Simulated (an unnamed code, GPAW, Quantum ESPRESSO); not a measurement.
# Angle-resolved view of monolayer Al2ZnS4, part 2 of 6

Aim: the bands that angle-resolved photoemission would see on monolayer Al2ZnS4, and the vacuum level.

unnamed code, Quantum ESPRESSO 7.5 and GPAW 26.7.0; DFT, PBEsol, plane-wave PAW, default files, scalar-relativistic (the session's first sound run).

So far, work function, upper face (eV): step 3 (relaxation) 3.38.

## (4) Bands by layer

The main run: bands along the zone's path, the projected DOS and the planar potential.

File input.yaml:

```yaml
crystal:
  lattice:
    - [3.6961302268, 3.0e-10, 0.0]
    - [-1.8480651137, 3.200942672, 0.0]
    - [0.0, 0.0, 23.9837681794]
  atoms:
    - { symbol: S, position: [0.0, 0.0, 0.6845832175] }
    - { symbol: Al, position: [0.3333333333, 0.6666666667, 0.6467428303] }
    - { symbol: S, position: [0.3333333333, 0.6666666667, 0.5550934078] }
    - { symbol: Al, position: [0.6666666667, 0.3333333333, 0.4967942873] }
    - { symbol: S, position: [0.0, 0.0, 0.4518651453] }
    - { symbol: Zn, position: [0.0, 0.0, 0.3442035357] }
    - { symbol: S, position: [0.6666666667, 0.3333333333, 0.3195101009] }
kpoints:
  mp_grid: { grid: [12, 12, 1] }
scf:
  occupations: { method: fermi_dirac, width: 0.02 }
  n_extra_bands: 9
hamiltonian:
  xc: pbesol
  pseudopotentials: { kind: paw }
output:
  forces: true
  write_potential: true
  volumetric_format: []
  efg: { contact_densities: true }
  dos:
    projected: true
    de: 0.05
    e_range: [-30, 12]
    method: { smearing: { sigma: 0.12, scheme: gaussian } }
  eigenstates:
    kpoints:
      - [0.33333333, 0.33333333, 0.0]
      - [0.31666667, 0.31666667, 0.0]
      - [0.3, 0.3, 0.0]
      - [0.28333333, 0.28333333, 0.0]
      - [0.26666667, 0.26666667, 0.0]
      - [0.25, 0.25, 0.0]
      # [... 40 more points ...]
      - [0.36666667, 0.26666667, 0.0]
      - [0.35, 0.3, 0.0]
    e_range: [-8.0, 6.0]
    unfold:
      supercell_matrix: [[1, 0, 0], [0, 1, 0], [0, 0, 1]]
      layers:
        axis: 3
        edges: [0.152731, 0.397648, 0.418381, 0.585713, 0.600917, 0.851362]
efield:
  axis: 3
  dipole_correction: true
```

Command:

```bash
$ dft run input.yaml --threads 4 --pin off --max-ram 12288MiB --backend cpu --events-out ev --progress --plain --runs-dir out
```

Numbers of over 12 decimals in the logs are rounded to 6 here.

Output:

```text
[...]
Crystal: 7 atoms, lattice volume = 283.754 Å³
Basis set: ecut = 420 eV, 5553 PW (Γ), exchange–correlation on 50×50×324 points (8 copies of the dense FFT grid, shifted against one another)
Bands: 30, of which v1, the nominal top of the filled ones, is band 21 counted from 1 (20 counted from 0)
Symmetry: 6 space group operations
[...]
k-points: 19 of 144 (time reversal used)
[...]
SCF iter   1: F=—  HF=-7875.846742 eV  |F-HF|=—  |Δ(HF+E_count)|=         —  Δρ=3.60e-3  dr2=9.63e-1  ethr=1.77e-3  p=0.160 e·Å  D=1.02e-1 V/Å  ΔV_dip=-2.45 eV  dr2_dipole=5.25e-1  V_vac-E_F(+/−)=3.77/6.23 eV  ⟨swp⟩=9.8  Hψ=3735  notcnv=0  defer=2
[...]
SCF iter  13: F=-7875.724407 eV  HF=-7875.724407 eV  |F-HF|=1.28e-8  |Δ(HF+E_count)|=   1.46e-6  Δρ=2.55e-6  dr2=6.10e-8  ethr=2.38e-10  p=0.220 e·Å  D=1.40e-1 V/Å  ΔV_dip=-3.36 eV  dr2_dipole=1.46e-8  V_vac-E_F(+/−)=3.26/6.62 eV  ⟨swp⟩=21.2  Hψ=5662  notcnv=0
SCF 1 converged in 13 iterations: F = -7875.724407 eV  dr2 = 6.10e-8
[...]
efield: sawtooth ramp at fractional position 0.9520 (kept from the solve that this one continues, or follows in the run), width 0.1000; the density the first Hamiltonian is built on has a dipole p = 0.220 e·Å; the dipole correction subtracts the counter field D = 1.40e-1 V/Å, which shifts the + side's vacuum level by -3.36 eV against the − side's; the planar-averaged density in the ramp window peaks in size at 4.3e-6 e/Å³
WARN: The input density's exchange-correlation potential varies sharply where the density is thin. Do not read a vacuum level from v_tot or v_xc, or from such a field of the output density. On a cell that repeats whose density bears no net charge and no dipole along the vacuum's axis use v_es (v_loc + v_h of the components); under efield.dipole_correction with no amplitude use v_es + v_field, which holds any external [...]
SCF converged after 13 iterations
Free energy (F): -7875.724407 eV
[...]
Internal energy: -7875.722882 eV  (E = F + TS)
E sigma→0 (E₀):  -7875.723645 eV
Entropy (-TS):   -0.001525 eV (-0.218 meV/atom)
Fermi energy:    0.769850 eV
Dipole field:    D = 0.140288 V/Å  (p = 0.219989 e·Å, saw-weighted, corrected)
Work function:   Φ+ = 3.2577 eV   Φ− = 6.6224 eV
[...]
--- Forces (eV/Å), atoms counted from 1 ---
  atom   1  S      0.00000000    -0.00000000     0.08576818
  atom   2  Al     0.00000000     0.00000000     0.02771840
  atom   3  S      0.00000000    -0.00000000     0.04441482
  atom   4  Al    -0.00000000    -0.00000000    -0.01829224
  atom   5  S      0.00000000     0.00000000    -0.00208480
  atom   6  Zn    -0.00000000     0.00000000    -0.09100731
  atom   7  S      0.00000000    -0.00000000    -0.04652761
  max |Σ_I F_I| component: 1.06e-5 eV/Å
--- PAW observables at the nuclei: V_zz in 10²¹ V/m², potentials from the cell's mean, atoms counted from 1 ---
  atom   1  S  V_zz =    -8.253129   η = 0.0000   by run symmetry: allowed
            electrostatic potential = -1624.119956 V   contact ρ = 19699.225265 e/Å³
  atom   2  Al V_zz =    -1.881861   η = 0.0000   by run symmetry: allowed
            electrostatic potential = -1218.726615 V   contact ρ = 10041.818862 e/Å³
  atom   3  S  V_zz =    +4.592933   η = 0.0000   by run symmetry: allowed
            electrostatic potential = -1625.065934 V   contact ρ = 19699.559088 e/Å³
  atom   4  Al V_zz =    +1.418188   η = 0.0000   by run symmetry: allowed
            electrostatic potential = -1218.850344 V   contact ρ = 10040.269715 e/Å³
  atom   5  S  V_zz =    -5.334046   η = 0.0000   by run symmetry: allowed
            electrostatic potential = -1625.567715 V   contact ρ = 19700.088633 e/Å³
  atom   6  Zn V_zz =    +9.761103   η = 0.0000   by run symmetry: allowed
            electrostatic potential = -3935.553634 V   contact ρ = 166273.969810 e/Å³
  atom   7  S  V_zz =    -7.860153   η = 0.0000   by run symmetry: allowed
            electrostatic potential = -1627.452362 V   contact ρ = 19699.066803 e/Å³
--- Band table (eV; the first three rows and the last of 19) ---
  k-point 0: bands = [... 17 lower, -1.9528, -0.4711, 0.8566, 0.9415, 0.9415, 2.2286, 2.6086, 3.3307, ... 5 higher]
  k-point 1: bands = [... 17 lower, -1.8856, -0.3916, 0.4700, 0.8146, 1.2129, 2.5004, 2.8809, 3.1538, ... 5 higher]
  k-point 2: bands = [... 17 lower, -1.8488, -0.5061, -0.2764, 0.4935, 1.6915, 2.5037, 2.9396, 3.7493, ... 5 higher]
  k-point 18: bands = [... 17 lower, -3.3080, -2.2774, -1.7373, 0.1198, 1.6533, 3.0010, 4.0264, 4.1386, ... 5 higher]
```

Run time: 33 s. Hardware: 4 threads of Arm Neoverse N1, shared host; peak memory 0.71 GiB; 2.1 min of CPU time.

This step gave:

```
free energy                                    : -7875.7244 eV
energy at zero smearing                        : -7875.7236 eV
smearing term TS                               : 0.001525 eV
Fermi energy                                   : 0.7698 eV
zero of energy                                 : Fermi level
share of occupied states in no projected shell : 0.0107 of the occupied states in the window
DOS at the Fermi level                         : 0.8863 states/eV/cell
work function, upper face                      : 3.259 eV
work function, lower face                      : 6.621 eV
```

A(k,E), total over k along the path and E. Zero: Fermi level.

Values in eV⁻¹, 12 rows by 16 columns, each cell a mean:
```
2.1 1.6 0.8 1.4 2.8 2.9 2.6 2.7 3.6 2.0 1.2 1.4 2.1 1.9 1.3 2.1
1.0 1.6 2.5 2.5 1.7 3.0 2.8 3.0 1.9 1.0 1.1 0.5 0.2 0.4 1.6 1.0
1.0 1.0 1.1 1.3 1.7 0.7 1.2 0.8 1.2 1.3 0.7 0.7 0.9 1.2 0.8 1.0
0.2 0.1 0.1 0.1 0.1 1.7 3.0 2.5 0.7 0.9 1.4 1.9 1.7 1.5 0.6 0.2
0.9 1.1 1.0 1.3 1.9 1.6 0.3 0.9 1.8 1.9 1.7 1.3 1.2 1.1 1.0 0.9
0.1 0.1 0.7 1.1 1.3 0.7 0.9 0.9 0.9 0.7 0.4 1.0 1.0 1.0 0.1 0.1
1.6 2.1 1.5 1.2 1.0 1.7 1.9 1.8 1.1 1.6 1.8 1.3 1.3 1.1 1.9 1.6
0.9 1.1 2.1 2.7 2.2 2.6 2.9 3.1 3.0 2.0 1.0 0.9 1.0 1.1 1.2 0.8
3.4 2.9 1.8 1.2 2.2 2.0 2.0 1.9 1.9 1.5 2.4 3.0 2.8 2.2 2.2 3.1
2.2 2.1 2.2 2.7 2.7 2.2 1.4 1.7 2.4 2.7 3.0 3.2 3.7 3.6 2.9 2.3
5.7 6.1 6.3 6.1 5.3 4.9 4.8 4.8 5.0 5.5 5.3 4.8 4.9 5.3 6.1 5.8
2.1 1.4 1.2 0.9 0.9 1.1 1.0 1.1 0.9 1.0 1.1 0.9 0.3 0.4 1.0 2.1
```
Columns: k along the path (Å⁻¹) from 0 to 2.68; rows upwards: E (eV) from -7.7 to 3.61.

A(k,E), top over k along the path and E. Zero: Fermi level.

Values in eV⁻¹, 12 rows by 16 columns, each cell a mean:
```
0.86 0.86 0.52 0.63 1.45 1.64 0.98 1.37 2.10 1.23 0.52 0.41 0.47 0.69 0.67 0.90
0.68 0.99 1.55 1.57 0.73 1.18 1.60 1.46 0.82 0.58 0.61 0.26 0.07 0.23 0.91 0.70
0.55 0.52 0.58 0.78 1.24 0.31 0.18 0.16 0.74 0.47 0.18 0.40 0.53 0.65 0.48 0.52
0.11 0.05 0.03 0.02 0.04 0.60 0.83 0.87 0.37 0.73 0.99 1.03 0.88 0.92 0.32 0.12
0.02 0.01 0.01 0.02 0.03 0.04 0.06 0.04 0.03 0.03 0.04 0.11 0.24 0.05 0.02 0.02
0.01 0.01 0.01 0.01 0.02 0.04 0.07 0.06 0.02 0.02 0.01 0.01 0.01 0.01 0.01 0.01
0.08 0.07 0.05 0.04 0.05 0.07 0.05 0.06 0.04 0.05 0.07 0.06 0.06 0.06 0.07 0.08
0.06 0.22 0.28 0.26 0.23 0.25 0.30 0.28 0.29 0.28 0.15 0.07 0.07 0.08 0.15 0.06
0.89 0.68 0.49 0.48 0.60 1.22 1.82 1.59 0.95 0.34 0.44 0.64 0.76 0.73 0.66 0.82
0.23 0.32 0.54 1.04 1.49 1.28 0.55 0.82 1.40 1.30 1.47 1.49 1.37 0.88 0.38 0.26
0.40 0.95 1.06 0.83 0.63 0.16 0.13 0.14 0.34 0.78 0.32 0.23 0.21 0.64 1.07 0.42
1.00 0.40 0.26 0.38 0.33 0.34 0.32 0.35 0.31 0.43 0.30 0.12 0.03 0.04 0.22 0.97
```
Columns: k along the path (Å⁻¹) from 0 to 2.68; rows upwards: E (eV) from -7.7 to 3.61.

A(k,E), middle over k along the path and E. Zero: Fermi level.

Values in eV⁻¹, 12 rows by 16 columns, each cell a mean:
```
0.98 0.56 0.21 0.64 1.05 0.84 0.78 0.79 1.14 0.58 0.50 0.76 1.15 0.84 0.47 0.92
0.27 0.53 0.80 0.84 0.91 1.58 1.08 1.34 0.93 0.38 0.37 0.16 0.07 0.16 0.58 0.28
0.33 0.33 0.40 0.42 0.36 0.34 0.83 0.57 0.44 0.77 0.50 0.25 0.30 0.51 0.28 0.32
0.07 0.03 0.02 0.02 0.02 0.09 0.13 0.13 0.06 0.10 0.33 0.77 0.75 0.51 0.18 0.07
0.04 0.07 0.11 0.16 0.19 0.12 0.05 0.07 0.16 0.17 0.15 0.12 0.11 0.08 0.06 0.04
0.02 0.02 0.04 0.07 0.14 0.20 0.25 0.25 0.14 0.09 0.04 0.05 0.05 0.05 0.03 0.02
0.66 0.65 0.47 0.31 0.84 1.50 1.72 1.60 0.92 1.03 1.12 0.96 0.99 0.66 0.61 0.65
0.21 0.65 1.32 1.82 1.52 1.94 2.11 2.32 2.21 1.15 0.41 0.45 0.57 0.79 0.79 0.21
1.54 1.24 0.73 0.58 1.38 0.65 0.09 0.22 0.80 1.00 1.47 1.45 1.32 0.98 0.95 1.42
0.35 0.51 0.75 0.96 0.58 0.29 0.25 0.26 0.40 0.71 0.68 0.60 0.54 0.89 0.72 0.39
1.33 1.21 1.04 0.82 0.23 0.10 0.09 0.09 0.15 0.52 0.64 0.71 0.87 0.83 1.21 1.37
0.99 0.87 0.72 0.33 0.36 0.43 0.40 0.45 0.38 0.37 0.61 0.65 0.18 0.22 0.64 1.01
```
Columns: k along the path (Å⁻¹) from 0 to 2.68; rows upwards: E (eV) from -7.7 to 3.61.

A(k,E), bottom over k along the path and E. Zero: Fermi level.

Ten even steps from '0' (0.0 eV⁻¹) to '9' (5.3 eV⁻¹), each cell a mean:
```
000000000001210000000000000000
000000000000000000000000000000
000000000000000000000000000000
000000000000000000000000000000
000000000000000000000000000000
000000000000000000000000000000
000000000013641000000000000000
000000001343024220000000000000
223322332210001313543322233222
000000323322122231012332200000
000012021000000012000000120000
001310210000000000100000002200
222111000000000000011111000232
000000010000000000000000000000
000111000000000000110000000000
111110000000000000001100011111
111000000000000000000022211111
332111001000000011001111223333
989878888999999987888899988889
445667667666666677687666665554
000000000000000000000000000000
000000000000000000000000000000
```
Columns: k along the path (Å⁻¹) from 0 to 2.68; rows upwards: E (eV) from -7.7 to 3.61.

Peaks of A(k,E) at the labelled points: for each region the eleven nearest the zero at most, each over 6 % of that point's highest, and the highest may be left out; weight and spread sum the levels within three half widths or 0.3 eV, so near peaks share levels. Peaks of the spectral function, the first 40 of 102 rows:

```tsv
point	weight on	E (eV)	A (1/eV)	weight near the peak	rms spread of levels (eV)
K	total	-4.26	6.959	2	0.09
K	total	-4.08	6.928	2	0.09
K	total	-3.04	6.347	1	0
K	total	-2.5	6.327	1	0
K	total	-0.66	6.153	1	0
K	total	0.88	6.37	1	0
K	total	2.24	6.23	1	0
K	total	3.26	7.511	2	0.056
K	total	3.36	7.451	2	0.056
K	top	-4.9	2.735	0.471	0.03
K	top	-4.26	2.916	0.576	0.076
K	top	-4.08	1.051	0.576	0.076
K	top	0.88	3.491	0.549	0
K	top	2.24	4.43	0.714	0
K	top	3.26	2.476	0.728	0.056
K	top	3.36	2.997	0.728	0.056
K	middle	-4.82	5.373	0.951	0.03
K	middle	-4.26	1.614	0.863	0.076
K	middle	-4.08	4.358	0.863	0.076
K	middle	-3.04	0.67	0.099	0
K	middle	-2.5	3.663	0.584	0
K	middle	0.88	2.117	0.333	0
K	middle	2.24	1.628	0.26	0
K	middle	3.26	4.405	0.98	0.054
K	middle	3.36	2.92	0.98	0.054
K	bottom	-6.02	9.504	3.922	0.13
K	bottom	-5.5	6.383	0.977	0
K	bottom	-4.9	2.874	0.476	0.029
K	bottom	-4.26	2.362	0.47	0.078
K	bottom	-4.08	0.956	0.47	0.078
K	bottom	-3.04	5.524	0.88	0
K	bottom	-2.5	1.6	0.247	0
K	bottom	-0.66	5.793	0.945	0
K	bottom	3.36	0.78	0.139	0.037
Γ	total	-3.68	6.611	1	0
Γ	total	-3.22	12.82	2	0
Γ	total	-2.72	12.88	2	0
Γ	total	-1.24	6.431	1	0
Γ	total	0.16	14.15	3	0.04
Γ	total	1.46	6.551	1	0
```

The DOS has structure finer than the step of the table below, so its rows give means over 1 eV, whole bins alone (the curve runs from -17.9 to 3.33 eV). Peaks (eV: height): total -13.5: 6.11, -6.4: 15.8, -6.0: 17.5, -2.8: 6.47; S 3p -6.5: 4.51, -5.4: 4.01, -2.8: 5.84, -0.8: 4.90; Zn 3d -6.0: 14.4; Al 3p -6.5: 1.11, 0.8: 1.10, 2.1: 1.29, 3.0: 2.15; S 3s -15.0: 2.86, -14.3: 2.08, -13.5: 4.91, -11.8: 3.04.

* holds the states left over by the projection beside any projected weight of its own. The DOS by E, zero at the Fermi level; means over each step; 7 of 8 lines; values in states/eV/cell:

```tsv
E (eV)	total	S 3p	Zn 3d	Al 3p	S 3s	Al 3s	Zn 4p*
-17	0	0	0	0	0	0	0
-16	0.609	0.0107	0	0.0831	0.392	0.121	0
-15	2.44	0.0347	2.9e-4	0.507	1.69	0.195	0
-14	2.05	0.0217	0.00160	0.410	1.53	0.0719	0
-13	0.983	0.00941	0.00373	0.131	0.782	0.0250	0
-12	1.88	0.0192	0.0977	0.00313	1.56	0.00102	0.00551
-11	0.0423	3.3e-4	0.00295	8.4e-5	0.0379	3.3e-6	2.1e-4
-10	0	0	0	0	0	0	0
-9	0.455	0.275	1.4e-4	0.0358	0.00828	0.130	0.00439
-8	2.27	1.38	0.0171	0.148	0.122	0.591	0.0164
-7	2.58	1.14	0.907	0.253	0.0611	0.178	0.0154
-6	11.8	2.79	7.96	0.619	0.151	0.132	0.0464
-5	4.59	3.21	0.407	0.578	0.130	0.0873	0.0475
-4	4.00	3.16	0.150	0.315	0.121	0.0337	0.0602
-3	3.78	3.35	0.109	0.133	0.0529	0.0191	0.0854
-2	1.16	0.949	0.0967	0.00791	0.0217	0.00297	0.0507
-1	2.95	2.56	0.165	0.0278	0.0505	0.0147	0.0894
0	1.06	0.437	0.0420	0.256	0.0760	0.135	0.109
1	2.17	0.460	0.00102	0.608	0.127	0.596	0.381
2	3.00	0.710	0.00170	0.698	0.221	0.841	0.526
```

Sums over each group's atoms; a table of it gives point samples, which can step over narrow peaks. The DOS of the group by E, zero at the Fermi level; 7 of 14 lines; values in states/eV:

```tsv
E (eV)	other layers: Zn 3d	other layers: S 3p	layer 1: S 3p	inner group: S 3p	layer 3: S 3p	other layers: S 3s	layer 2: Al 3p
-17	0	0	0	0	0	0	0
-16	0	3.7e-5	0.00859	0.00138	0.00216	7.4e-6	0.0507
-15	3.1e-4	2.5e-4	0.0176	0.0139	0.0120	2.5e-4	0.574
-14	1.4e-4	1.7e-4	0.00113	9.4e-4	0.00289	0.00124	0.0302
-13	0	0	0	0	3.1e-6	2.9e-4	3.5e-6
-12	0.0907	0.0189	1.7e-5	0.00306	4.0e-4	1.54	2.3e-4
-11	0	0	0	0	0	0	0
-10	0	0	0	0	0	0	0
-9	0	0	0.0263	0.00108	0.00479	4.2e-6	0.00388
-8	0.00655	5.4e-4	0.366	0.118	0.279	3.9e-4	0.0466
-7	0.0327	0.00184	0.294	0.143	0.152	8.3e-5	0.122
-6	12.6	0.230	0.898	0.469	0.666	0.0292	0.332
-5	0.201	0.336	1.65	0.759	0.370	0.0275	0.236
-4	0.158	0.343	0.579	0.952	1.18	0.0638	0.0493
-3	0.0925	0.502	0.0793	1.48	0.953	0.00473	0.0342
-2	0.0749	0.640	0.00173	0.0368	0.00813	0.0140	0.00183
-1	0.182	2.44	0.0130	0.274	0.0523	0.0295	0.00933
0	0.0371	0.294	0.0364	0.0181	0.00212	2.2e-4	0.247
1	0.00121	0.0187	0.301	0.166	0.133	2.0e-4	0.675
2	0.00196	0.0250	0.331	0.182	0.331	9.7e-4	0.609
3	0.00144	0.0348	0.238	0.0779	0.0589	0.00277	1.28
```

Simulated valence spectra by photon energy, shown to 13 eV, since a deeper line would dwarf them at some energies; the 100 % can be that line's tail at the edge; this run's widths, added to any smearing of the DOS itself: Gaussian 0.1 eV, Lorentzian 0.2 eV. The intensity by binding energy, zero at the Fermi level; values in % of the maximum within 13 eV:

```tsv
binding energy (eV)	21.2 eV	100 eV	600 eV	1486.7 eV	5414.7 eV
-1	0.381	0.301	0.269	0.302	0.390
0	1.71	2.79	2.09	2.65	4.23
1	7.04	2.16	5.92	8.28	11.8
2	4.30	1.86	3.17	3.95	5.31
3	30.3	13.7	14.7	14.7	14.2
4	52.7	39.2	22.6	20.4	23.4
5	87.0	84.9	35.7	28.7	28.7
6	63.8	63.1	98.5	98.4	68.0
7	24.3	23.4	14.6	13.9	14.8
8	28.4	29.9	15.3	15.6	23.0
9	6.35	6.92	3.18	3.01	4.11
10	0.976	1.10	0.761	0.953	1.98
11	0.493	0.693	0.788	1.57	5.29
12	-	0.906	5.33	16.7	73.7
```

Maxima picked by a test of local sharpness, so broad peaks and shoulders can be missing; peaks within 0.45 eV of a curve's cut are left out. Valence peaks, by row, the first 40 of 49 rows:

```tsv
photon energy (eV)	binding energy (eV)	height (% of the maximum within 13 eV)	main shell	its share (%)
21.2	8.45	44.85	S 3p	94.44
21.2	7.7	39.26	S 3p	94.82
21.2	6.35	68.16	S 3p	95.6
21.2	5.4	100	S 3p	98.86
21.2	4.9	89.78	S 3p	99.46
21.2	2.8	36.89	S 3p	99.51
21.2	0.8	8.088	S 3p	98.24
100	15	90.71	S 3s	93.34
100	13.55	9.66	S 3s	81.28
100	8.45	49.65	S 3p	82.88
100	7.75	35.78	S 3p	73.78
100	6.3	64.17	S 3p	83.9
100	5.4	100	S 3p	92
100	4.9	86.75	S 3p	94.65
100	2.85	15.44	S 3p	94.12
600	15	60.94	S 3s	95.41
600	14.35	24.23	S 3s	94.05
600	13.5	25.53	S 3s	94.15
600	11.75	7.27	S 3s	79.03
600	8.4	20.59	S 3p	65.9
600	7.7	23.02	S 3p	59.03
600	6	100	Zn 3d	76.19
600	4.95	36.14	S 3p	81.77
600	2.8	18.11	S 3p	87.68
600	0.8	6.839	S 3p	67.76
1487	15	92.7	S 3s	96.64
1487	14.35	45.71	S 3s	96.43
1487	13.5	59.22	S 3s	96.81
1487	11.75	22.88	S 3s	91.03
1487	8.4	18.82	S 3p	46.24
1487	7.7	25.36	S 3p	41.21
1487	6	100	Zn 3d	80.1
1487	4.95	29.01	S 3p	69.72
1487	2.8	18.23	S 3p	83.51
1487	0.8	9.749	S 3p	67.04
5415	15	208.6	S 3s	97.36
5415	14.3	123.9	S 3s	97.78
5415	13.5	190.4	S 3s	97.87
5415	11.75	100	S 3s	94.94
5415	8.4	24.87	Al 3s	57.14
```

The planar mean, electrostatic potential oscillates, so the rows of the table below give means over windows of 1 Å about each position, cut where the curve ends. Its maxima inside the range that stand out by 2 % of the span (Å: eV): 2.8: 6.62, 9.5: 3.54, 12.1: -4.83, 14.4: 0.408. Its minima: 8.0: -10.9, 11.3: -8.51, 13.0: -6.53, 16.1: -11.2.

From the Fermi level. Table of planar mean, electrostatic potential by z; means over each step:

z (Å), planar mean, electrostatic potential (eV) and a bar from the least value:
```
        0        5.2 ###########################
        1        6.2 #############################
        2        6.6 ##############################
        3        6.6 ##############################
        4        6.6 ##############################
        5        6.6 ##############################
        6        6.3 #############################
        7        0.4 ##################
        8       -8.9 #
        9        0.2 ##################
       10        0.7 ###################
       11       -7.2 ####
       12       -5.3 ########
       13       -6.1 ######
       14       -1.9 ##############
       15       -3.8 ###########
       16       -9.5 
       17       -3.4 ###########
       18        2.8 #######################
       19        3.2 ########################
       20        3.3 ########################
       21        3.3 ########################
       22        3.3 ########################
       23        3.6 ########################
```

The intensity has structure finer than the step of the table below, so its rows give means over 1 eV, whole bins alone (the curve runs from -17.9 to 1.43 eV). Peaks (eV: height): S K-beta -4.5: 100.0, -0.9: 69.0; S K-beta, E along x -3.0: 102; S K-beta, E along y -3.0: 102; S K-beta, E along z -4.1: 108, -0.8: 132; S L2,3 -15.0: 84.6, -13.5: 98.5, -11.8: 79.5.

Shapes are the site's partial DOS without matrix elements, which overweights lines from ligand s bands. Table of intensity by emission energy less the core level's binding energy, zero at the Fermi level; means over each step; 7 of 11 lines; values in % of the unpolarised maximum:

```tsv
emission energy less the core level's binding energy (eV)	S K-beta	S K-beta, E along x	S K-beta, E along y	S K-beta, E along z	S L2,3	Al K-beta	Al K-beta, E along x
-17	0.487	0.460	0.460	0.542	0.582	3.61	4.08
-16	0.917	0.759	0.759	1.23	19.7	23.2	27.9
-15	1.47	1.24	1.24	1.92	70.9	74.3	87.2
-14	1.43	1.26	1.26	1.76	64.3	64.2	56.1
-13	1.41	1.28	1.28	1.67	36.9	27.3	23.1
-12	1.78	1.66	1.66	2.03	57.5	4.42	3.96
-11	2.18	2.20	2.20	2.14	8.97	2.54	2.39
-10	3.86	4.09	4.09	3.39	0.323	2.80	2.81
-9	14.8	16.7	16.7	11.1	0.679	9.67	10.7
-8	37.8	38.8	38.8	35.9	4.66	25.6	24.8
-7	52.1	55.5	55.5	45.1	3.37	53.9	51.9
-6	83.4	87.8	87.8	74.6	6.42	97.1	97.9
-5	96.2	95.9	95.9	97.0	5.64	90.1	90.4
-4	98.0	94.3	94.3	105	4.96	56.1	48.7
-3	92.0	96.8	96.8	82.5	2.52	25.1	25.0
-2	53.5	57.1	57.1	46.1	1.08	7.25	7.86
-1	61.5	39.5	39.5	105	2.04	6.36	6.91
0	24.9	16.8	16.8	40.5	0.740	7.30	6.95
```

(Continued in part 3 of 6.)

[Logs are printed without paths, hosts, clocks, repeated set-up lines and the standing remarks that a program may print on its own settings, such as how far it seeks lower states.]

[Hosts, paths, dates, database ids (printed as entryN), source tags and the programs' standing remarks are cut or masked in the printed files.]

[Maps of the electrostatic potential energy from the unnamed code leave out the sawtooth potential of an applied field or a dipole correction, so their vacuum need not be flat; work functions include it.]
